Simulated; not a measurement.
# Band extrema and thermoelectric coefficients of CeO2

Wanted: the gap, valleys, effective masses and constant-relaxation-time transport of CeO2.

Program: an electronic-structure code. Level of theory: DFT PBEsol, scalar-relativistic, plane waves, PAW; PAW set soft_1. Results are calculated unless marked as measured.

Report form: the programs' logs are mostly left out.

## Step 1: The structure

Symmetry: P4_2/mnm, No. 136, tetragonal system. The conventional cell has a = 5.135 Å, b = 5.135 Å, c = 3.636 Å, α = 90.00°, β = 90.00°, γ = 90.00°. Nearest to Ce lie 6 O at 2.27 Å. O has 3 Ce at 2.27 Å nearest. Farther neighbours and most contacts between anions are not listed.

As a file:

```cif
data_structure
_symmetry_space_group_name_H-M 'P 1'
_symmetry_Int_Tables_number 1
_cell_length_a 5.1347
_cell_length_b 5.1347
_cell_length_c 3.6364
_cell_angle_alpha 90.000
_cell_angle_beta 90.000
_cell_angle_gamma 90.000
_cell_volume 95.87
loop_
_atom_site_label
_atom_site_type_symbol
_atom_site_fract_x
_atom_site_fract_y
_atom_site_fract_z
_atom_site_occupancy
Ce1 Ce 0.50000 0.50000 0.50000 1
Ce2 Ce 0.00000 0.00000 0.00000 1
O3 O 0.81266 0.18734 0.50000 1
O4 O 0.18734 0.81266 0.50000 1
O5 O 0.31266 0.31266 0.00000 1
O6 O 0.68734 0.68734 0.00000 1
```

## Step 2: A first look on a coarse mesh

A coarse mesh with broad smearing shows cheaply whether there is a gap and how far the cell is from rest. The later settings follow from it.

input.yaml reads:

```yaml
crystal:
  lattice:
    - [5.134657, 0.0, 0.0]
    - [0.0, 5.134657, 0.0]
    - [0.0, 0.0, 3.63642]
  atoms:
    - { symbol: Ce, position: [0.5, 0.5, 0.5] }
    - { symbol: Ce, position: [0.0, 0.0, 0.0] }
    - { symbol: O, position: [0.81266, 0.18734, 0.5] }
    - { symbol: O, position: [0.18734, 0.81266, 0.5] }
    - { symbol: O, position: [0.31266, 0.31266, 0.0] }
    - { symbol: O, position: [0.68734, 0.68734, 0.0] }
kpoints:
  mp_grid: { grid: [4, 4, 6] }
hamiltonian:
  xc: pbesol
  pseudopotentials: { kind: paw, paw: { folder: soft_1 }, xc_functional: pbe }
scf:
  occupations: { method: gaussian, width: 0.1 }
output:
  forces: true
  stress: true
  eigenvalues: true
basis:
  ecutwfc: 600.0
```

On the command line:

```
dft run input.yaml --threads 4 --pin off --max-ram 16384MiB --backend cpu --events-out ev --progress --plain --runs-dir out
```

Elapsed: 3 s, on 4 threads of Arm Neoverse V2, shared host; peak memory 0.5 GiB; 10 s of CPU time.

A gap read on the k-mesh alone can miss the band edges.

This step gave:

| Item | Value |
| --- | --- |
| free energy | -15223.1501 eV |
| pressure | -4.578 GPa |
| energy per atom | -2537.1917 eV |
| volume per atom | 15.98 Å³/atom |
| VBM k | 0, 0, 0 |
| CBM k | -0.5, -0.5, 0 |
| gap on the ground-state mesh | 1.929 eV |
| direct gap on the ground-state mesh | 2.020 eV |

The cell starts stretched (-4.6 GPa), and the mesh shows a gap of 1.93 eV.

## Step 3: Relaxing the structure

Band edges move by tens of meV for each per cent of volume, so cell and ions are relaxed before anything is read from the bands.

Changes to input.yaml since step 2:

```diff
@@ -13,3 +13,3 @@
 kpoints:
-  mp_grid: { grid: [4, 4, 6] }
+  mp_grid: { grid: [6, 6, 6] }
 hamiltonian:
@@ -18,3 +18,3 @@
 scf:
-  occupations: { method: gaussian, width: 0.1 }
+  occupations: { method: gaussian, width: 0.02 }
 output:
@@ -25 +25,6 @@
   ecutwfc: 600.0
+relax:
+  adjacent_minimum: "off"
+  f_tol: 0.005
+  max_steps: 80
+  cell: { stress_tol: 0.05 }
```

Elapsed: 22 s, on 4 threads; peak memory 0.6 GiB; 85 s of CPU time.

Step by step:

```
step  energy less that of the first step (eV)  largest force component (eV/Å)  pressure (GPa)  volume (Å³)
   1                                   0.0000                          0.0455           -4.58        95.87
   2                                  -0.0204                          0.0042            3.67        90.90
   3                                  -0.0433                          0.0280           -0.17        92.87
   4                                  -0.0440                          0.0001            0.02        92.85
  5*                                  -0.0438                          0.0001            0.02        92.85
```

Relaxation steps marked * repeat the geometry before them on a plane-wave basis chosen anew for their cell, so energy and pressure can jump there.

The run keeps the 16 symmetry operations that it works with, so distortions that break them were not tested.

```
conventional cell, symmetrised  before  after  change
                         a (Å)   5.135  5.076  -1.1 %
                         b (Å)   5.135  5.076  -1.1 %
                         c (Å)   3.636  3.603  -0.9 %
              volume (Å³/atom)   15.98  15.47  -3.2 %
```

Final coordinates:

```xyz
6
Lattice="5.0760 0.0000 0.0000 0.0000 5.0760 0.0000 0.0000 0.0000 3.6035" Properties=species:S:1:pos:R:3 pbc="T T T"
Ce    2.5380    2.5380    1.8017
Ce    0.0000    0.0000    0.0000
O     4.1267    0.9493    1.8017
O     0.9493    4.1267    1.8017
O     1.5887    1.5887    0.0000
O     3.4873    3.4873    0.0000
```

Numbers from this step:

| Property | Result |
| --- | --- |
| free energy | -15223.1940 eV |
| pressure | 0.01653 GPa |
| energy per atom | -2537.1990 eV |
| volume per atom | 15.47 Å³/atom |
| gap on the ground-state mesh | 2.095 eV |
| direct gap on the ground-state mesh | 2.198 eV |

The relaxation ends with a largest force component of 9.5e-5 eV/Å and a pressure of 0.02 GPa.

## Step 4: Tight relaxation

The runs that follow take small differences, which need a base closer to rest than an ordinary relaxation gives.

input.yaml, the sections that differ from step 3:

```yaml
crystal:
  lattice:
    - [5.0760036281, 0.0, 0.0]
    - [0.0, 5.0760036281, 0.0]
    - [0.0, 0.0, 3.6034853141]
  atoms:
    - { symbol: Ce, position: [0.5, 0.5, 0.5] }
    - { symbol: Ce, position: [0.0, 0.0, 0.0] }
    - { symbol: O, position: [0.8129883974, 0.1870116026, 0.5] }
    - { symbol: O, position: [0.1870116026, 0.8129883974, 0.5] }
    - { symbol: O, position: [0.3129883974, 0.3129883974, 0.0] }
    - { symbol: O, position: [0.6870116026, 0.6870116026, 0.0] }
scf:
  occupations: { method: fixed }
relax:
  adjacent_minimum: "off"
  f_tol: 0.001
  max_steps: 60
  cell: { stress_tol: 0.01 }
# kpoints, hamiltonian, output, basis: as in step 3
```

Run time: 16 s. Hardware: 4 threads; peak memory 0.54 GiB; 58 s of CPU time.

Little changed from the start: no atom moved by 0.005 Å and no cell edge by 0.1 %.

This step gave:

* pressure: -3.10e-4 GPa
* volume per atom: 15.48 Å³/atom

## Step 5: Bands over the whole zone

Transport needs the bands over the whole zone. They are solved at fixed density on 10×10×14 points, with empty bands.

input.yaml reads:

```yaml
crystal:
  lattice:
    - [5.0757457806, 0.0, 0.0]
    - [0.0, 5.0757457806, 0.0]
    - [0.0, 0.0, 3.604037437]
  atoms:
    - { symbol: Ce, position: [0.5, 0.5, 0.5] }
    - { symbol: Ce, position: [0.0, 0.0, 0.0] }
    - { symbol: O, position: [0.8130031678, 0.1869968322, 0.5] }
    - { symbol: O, position: [0.1869968322, 0.8130031678, 0.5] }
    - { symbol: O, position: [0.3130031678, 0.3130031678, 0.0] }
    - { symbol: O, position: [0.6869968322, 0.6869968322, 0.0] }
kpoints:
  mp_grid: { grid: [6, 6, 6] }
  band_path:
    path:
      - [[0.0, 0.0, 0.0], [0.0, 0.5, 0.0], [0.5, 0.5, 0.0], [0.0, 0.0, 0.0], [0.0, 0.0, 0.5], [0.0, 0.5, 0.5], [0.5, 0.5, 0.5], [0.0, 0.0, 0.5]]
      - [[0.0, 0.5, 0.0], [0.0, 0.5, 0.5]]
      - [[0.5, 0.5, 0.0], [0.5, 0.5, 0.5]]
    npoints: 8
hamiltonian:
  xc: pbesol
  pseudopotentials: { kind: paw, paw: { folder: soft_1 }, xc_functional: pbe }
scf:
  occupations: { method: gaussian, width: 0.01 }
  n_extra_bands: 12
output:
  eigenvalues: true
  boltztrap: { nscf_kmesh: [10, 10, 14] }
basis:
  ecutwfc: 600.0
checkpoint:
  read: start.run
  write: ck
  compress: false
  write_wavefunctions: false
  write_every: 100000
```

The job ended after 12 s (4 threads; peak memory 0.64 GiB; 44 s of CPU time).

Electronic bands along the path, in eV, zero at the Fermi level of the run; v1 is the highest filled band, c1 the lowest empty one:

```
    point     v4     v3     v2     v1    c1    c2    c3    c4
        Γ  -1.48  -1.48  -1.34  -1.05  1.15  1.15  1.18  1.30
  halfway  -1.88  -1.79  -1.49  -1.22  1.14  1.16  1.20  1.29
        X  -1.76  -1.76  -1.60  -1.60  1.15  1.15  1.25  1.25
  halfway  -1.76  -1.76  -1.69  -1.69  1.10  1.10  1.25  1.25
        M  -1.62  -1.62  -1.61  -1.61  1.05  1.05  1.25  1.25
  halfway  -1.85  -1.55  -1.53  -1.38  1.10  1.15  1.22  1.28
        Γ  -1.48  -1.48  -1.34  -1.05  1.15  1.15  1.18  1.30
  halfway  -2.04  -1.59  -1.30  -1.30  1.19  1.19  1.27  1.36
        Z  -1.67  -1.67  -1.12  -1.12  1.24  1.24  1.25  1.25
  halfway  -1.57  -1.57  -1.27  -1.27  1.21  1.21  1.23  1.23
        R  -1.75  -1.75  -1.41  -1.41  1.16  1.16  1.18  1.18
  halfway  -1.60  -1.60  -1.49  -1.49  1.17  1.17  1.20  1.20
        A  -1.70  -1.70  -1.50  -1.50  1.17  1.17  1.22  1.22
  halfway  -1.69  -1.58  -1.48  -1.29  1.17  1.17  1.22  1.24
        Z  -1.67  -1.67  -1.12  -1.12  1.24  1.24  1.25  1.25
jump to X  -1.76  -1.76  -1.60  -1.60  1.15  1.15  1.25  1.25
  halfway  -2.01  -2.01  -1.48  -1.48  1.18  1.18  1.23  1.23
        R  -1.75  -1.75  -1.41  -1.41  1.16  1.16  1.18  1.18
jump to M  -1.62  -1.62  -1.61  -1.61  1.05  1.05  1.25  1.25
  halfway  -2.02  -2.02  -1.47  -1.47  1.11  1.11  1.23  1.23
        A  -1.70  -1.70  -1.50  -1.50  1.17  1.17  1.22  1.22
```

On this path the gap is indirect, 2.09 eV, with the valence top at Γ and the conduction bottom at M. The least direct gap is 2.20 eV.

## Step 6: Effective masses

Central differences along 13 directions give the curvature at each extremum. Two step lengths are used, which the caption names.

input.yaml, the sections that differ from step 5:

```yaml
kpoints:
  mp_grid: { grid: [6, 6, 6] }
output:
  eigenvalues: true
  eigenstates:
    kpoints:
      - [-0.5, -0.5, 0.0]
      - [-0.49353736, -0.5, 0.0]
      - [-0.5, -0.49353736, 0.0]
      - [-0.5, -0.5, 0.004588803]
      - [-0.495430223, -0.495430223, 0.0]
      - [-0.495430223, -0.504569777, 0.0]
      - [-0.495430223, -0.5, 0.003244774]
      - [-0.495430223, -0.5, -0.003244774]
      [... 204 more points cut here ...]
# crystal, hamiltonian, scf, basis, checkpoint: as in step 5
```

Run time: 12 s. Hardware: 4 threads; peak memory 0.77 GiB.

This step gave:

| Property | Result |
| --- | --- |
| gap | 2.095 eV |
| least direct gap at the extrema | 2.197 eV |

Principal masses from central differences at 0.008 and 0.03 1/Å; none where several bands meet, where no mass tensor could be fitted or where the gap at the point is too small for a parabola. Band extrema:

```
      band  point    k1    k2    k3  valleys in the zone  degeneracy  E - E_VBM (eV)  direct gap there (eV)  m1 (m_e)  m2 (m_e)  m3 (m_e)  DOS mass of one valley (m_e)  conductivity mass (m_e)  non-parabolicity (1/eV)
conduction      M  -0.5  -0.5     0                    1           2           2.095                   2.66         -         -         -                             -                        -                        -
conduction      R     0  -0.5  -0.5                    2           2           2.207                   2.57         -         -         -                             -                        -                        -
   valence      Γ     0     0     0                    1           1               0                  2.197      1.16      2.11      2.11                          1.73                     1.66                        -
   valence      Z     0     0  -0.5                    1           2          -0.071                  2.362         -         -         -                             -                        -                        -
```

Cartesian directions of the cell. Directional masses, by row:

```
      band  point  branch from the edge  offset from the edge (eV)  m along 100 (m_e)  m along 010 (m_e)  m along 001 (m_e)  m along 110 (m_e)  m along 101 (m_e)  m along 011 (m_e)  m along 111 (m_e)
conduction      M                     1                          0               6.22               6.22               9.64               14.1               7.56               7.56               12.2
conduction      M                     2                          0               6.22               6.22               9.64                  4               7.56               7.56               4.97
conduction      R                     1                          0               18.4               4.45               5.23               15.3                8.1               10.4               14.7
conduction      R                     2                          0               18.4               4.45               5.23               4.73                8.1               3.12               4.07
conduction      R                     3                     0.0177               11.1                8.5               3.18                  -               4.96                5.1               10.6
   valence      Γ                     1                          0               2.11               2.11               1.16               2.11                1.5                1.5               1.66
   valence      Z                     1                          0               2.28               2.28               4.38                4.1                  3                  3                4.2
   valence      Z                     2                          0               2.28               2.28               4.38               1.58               2.99               2.99                  2
```

The band alignment (eV, zero at the valence-band maximum):

```
              energy (eV)
conduction M         2.10
conduction M         2.10
conduction R         2.21
conduction R         2.21
conduction R         2.23
   valence Γ         0.00
   valence Z        -0.07
   valence Z        -0.07
```

The refined gap is 2.095 eV, within a few meV of the value on the ground-state mesh. Spin–orbit coupling is left out, and with these heavy atoms it can move the edges and change the masses.

[end of part 1 of 2]

[Launcher and loader lines and one remark on files are left out of these logs.]

[Logs are printed without paths, hosts, clocks, repeated set-up lines and the standing remarks that a program may print on its own settings, such as how far it seeks lower states.]

[Hosts, paths, dates, database ids (printed as entryN), source tags and the programs' standing remarks are cut or masked in the printed files.]
